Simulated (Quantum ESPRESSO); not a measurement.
Consider Nd2O3 (P-3m1).

```xyz
5
Lattice="3.8472 0.0000 0.0000 -1.9236 3.3317 0.0000 0.0000 0.0000 6.0204" Properties=species:S:1:pos:R:3 pbc="T T T"
Nd    0.0000    2.2212    1.4922
Nd    1.9236    1.1106    4.5282
O     0.0000    0.0000    0.0000
O     0.0000    2.2212    3.8841
O     1.9236    1.1106    2.1363
```

Absorber: atom 3, with 6 Nd at 2.68 Å (octahedral, site symmetry -3m). Method: Quantum ESPRESSO XSpectra, LDA, full core hole (charged cell), 15-atom cell with 6.7 Å between holes, 4×4×4 k points, dipole transitions, Lorentzian half width 0.3 eV up to 4 eV, rising linearly to 2.5 eV at 25 eV (counted from xe0, 1.9 eV below the zero used here), without spin-orbit coupling.

Q: Where do the maxima of the O K edge fall?

Main maxima up to 24 eV above the zero (height): 1.1 eV (2.84), 2.5 eV (1.77), 5.3 eV (1.64) and 18.6 eV (0.84). A K edge sees empty p states on the absorber. The total-energy difference plus the lowest empty eigenvalue puts the zero at 534.77 eV. One term is added: -8.83 eV, since the hole is spin-paired here and a spin-polarised one costs that much less in the free atom (computed apart). The photon energy is then 525.94 eV. The functional and the charged cell's background leave an error in such absolute values: in the free atom LDA prices this hole 4.1 eV below PBE (computed apart), and PBE is itself good to a few eV.

The O K spectrum (energy from the lowest empty level; intensity scaled to a mean of 1 over the first 20 eV; the points at xe0, where the cut of filled states can leave a spike, are interpolated; polarised curves are means over the symmetry-equivalent atoms):

```tsv
E (eV)	isotropic	ε ⊥ c	ε ∥ c
-2.0	0.06	0.07	0.05
-1.5	0.08	0.09	0.07
-1.0	0.12	0.13	0.09
-0.5	0.19	0.22	0.13
0.0	0.39	0.46	0.26
0.5	0.97	1.17	0.59
1.0	2.58	3.43	0.88
1.5	2.23	2.69	1.33
2.0	1.51	1.46	1.60
2.5	1.76	1.11	3.04
3.0	1.30	0.77	2.36
3.5	1.22	0.78	2.09
4.0	1.35	1.02	2.01
4.5	1.55	1.34	1.97
5.0	1.60	1.74	1.33
5.5	1.61	1.99	0.85
6.0	1.32	1.65	0.64
6.5	1.02	1.25	0.57
7.0	0.86	1.01	0.58
7.5	0.81	0.88	0.66
8.0	0.82	0.84	0.79
8.5	0.80	0.76	0.87
9.0	0.72	0.67	0.83
9.5	0.65	0.60	0.75
10.0	0.61	0.57	0.71
10.5	0.61	0.56	0.70
11.0	0.62	0.58	0.71
11.5	0.65	0.60	0.73
12.0	0.67	0.63	0.75
12.5	0.69	0.65	0.77
13.0	0.70	0.67	0.78
13.5	0.72	0.69	0.79
14.0	0.74	0.71	0.79
14.5	0.75	0.72	0.79
15.0	0.74	0.73	0.77
15.5	0.74	0.74	0.75
16.0	0.75	0.76	0.73
16.5	0.77	0.79	0.72
17.0	0.79	0.83	0.72
17.5	0.82	0.87	0.72
18.0	0.83	0.88	0.74
18.5	0.84	0.88	0.76
19.0	0.84	0.87	0.78
19.5	0.83	0.85	0.79
20.0	0.82	0.84	0.79
20.5	0.81	0.82	0.78
21.0	0.79	0.80	0.77
21.5	0.76	0.78	0.74
22.0	0.74	0.75	0.71
22.5	0.71	0.72	0.68
23.0	0.68	0.69	0.64
23.5	0.65	0.67	0.61
24.0	0.62	0.64	0.58
24.5	0.60	0.62	0.56
25.0	0.58	0.60	0.54
25.5	0.56	0.58	0.53
26.0	0.55	0.56	0.53
26.5	0.55	0.55	0.54
27.0	0.55	0.54	0.56
27.5	0.55	0.54	0.58
28.0	0.56	0.54	0.61
28.5	0.58	0.54	0.65
29.0	0.60	0.55	0.69
29.5	0.61	0.55	0.73
30.0	0.63	0.57	0.76
30.5	0.65	0.58	0.79
31.0	0.66	0.59	0.81
31.5	0.68	0.61	0.81
32.0	0.69	0.63	0.81
```

The run has no spin polarisation, although Nd can carry a moment. Lanthanide 4f electrons are frozen in the core. The crystal has 2 inequivalent O sites and not all are shown here, while a measurement adds them all. The structure is a computed Materials Project entry and may be a hypothetical form.

Measured cost of the runs behind these results (LDA, Nd2O3, cutoff 50 Ry), on shared hosts:

| program | run | atoms | k-mesh | core hole | hardware | wall time |
| --- | --- | --- | --- | --- | --- | --- |
| Quantum ESPRESSO's pw.x | SCF | 5 | 8×8×5 | – | 4 MPI ranks of AMD EPYC 9R14 (Zen 4) | 17 s |
| Quantum ESPRESSO's pw.x | SCF | 15 | 4×4×4 | FCH | 4 MPI ranks of AMD EPYC 9R14 (Zen 4) | 83 s |
| Quantum ESPRESSO's xspectra.x | a stored spectrum broadened anew | 15 | 4×4×4 | FCH | 1 thread of AMD EPYC 9R14 (Zen 4) | 2.7 s |

Each time is that of one step. Some steps read the files of earlier runs, which need not all be listed here.

[Banner, clock and machine lines of the logs are left out without a mark of their own.]

[Logs are printed without paths, hosts, clocks, repeated set-up lines and the standing remarks that a program may print on its own settings, such as how far it seeks lower states.]

[Hosts, paths, dates, database ids (printed as entryN), source tags and the programs' standing remarks are cut or masked in the printed files.]

[Lists of maxima count a maximum above −3 eV only where it reaches 4 % of the highest in the window and stands out from its surroundings by 2 % of it (1.5 % where it reaches 55 %); shoulders and weaker maxima are passed over, and of the rest the first, up to two pre-edge ones and the few strongest are named.]

[This study's Quantum ESPRESSO runs used version 7.5.]
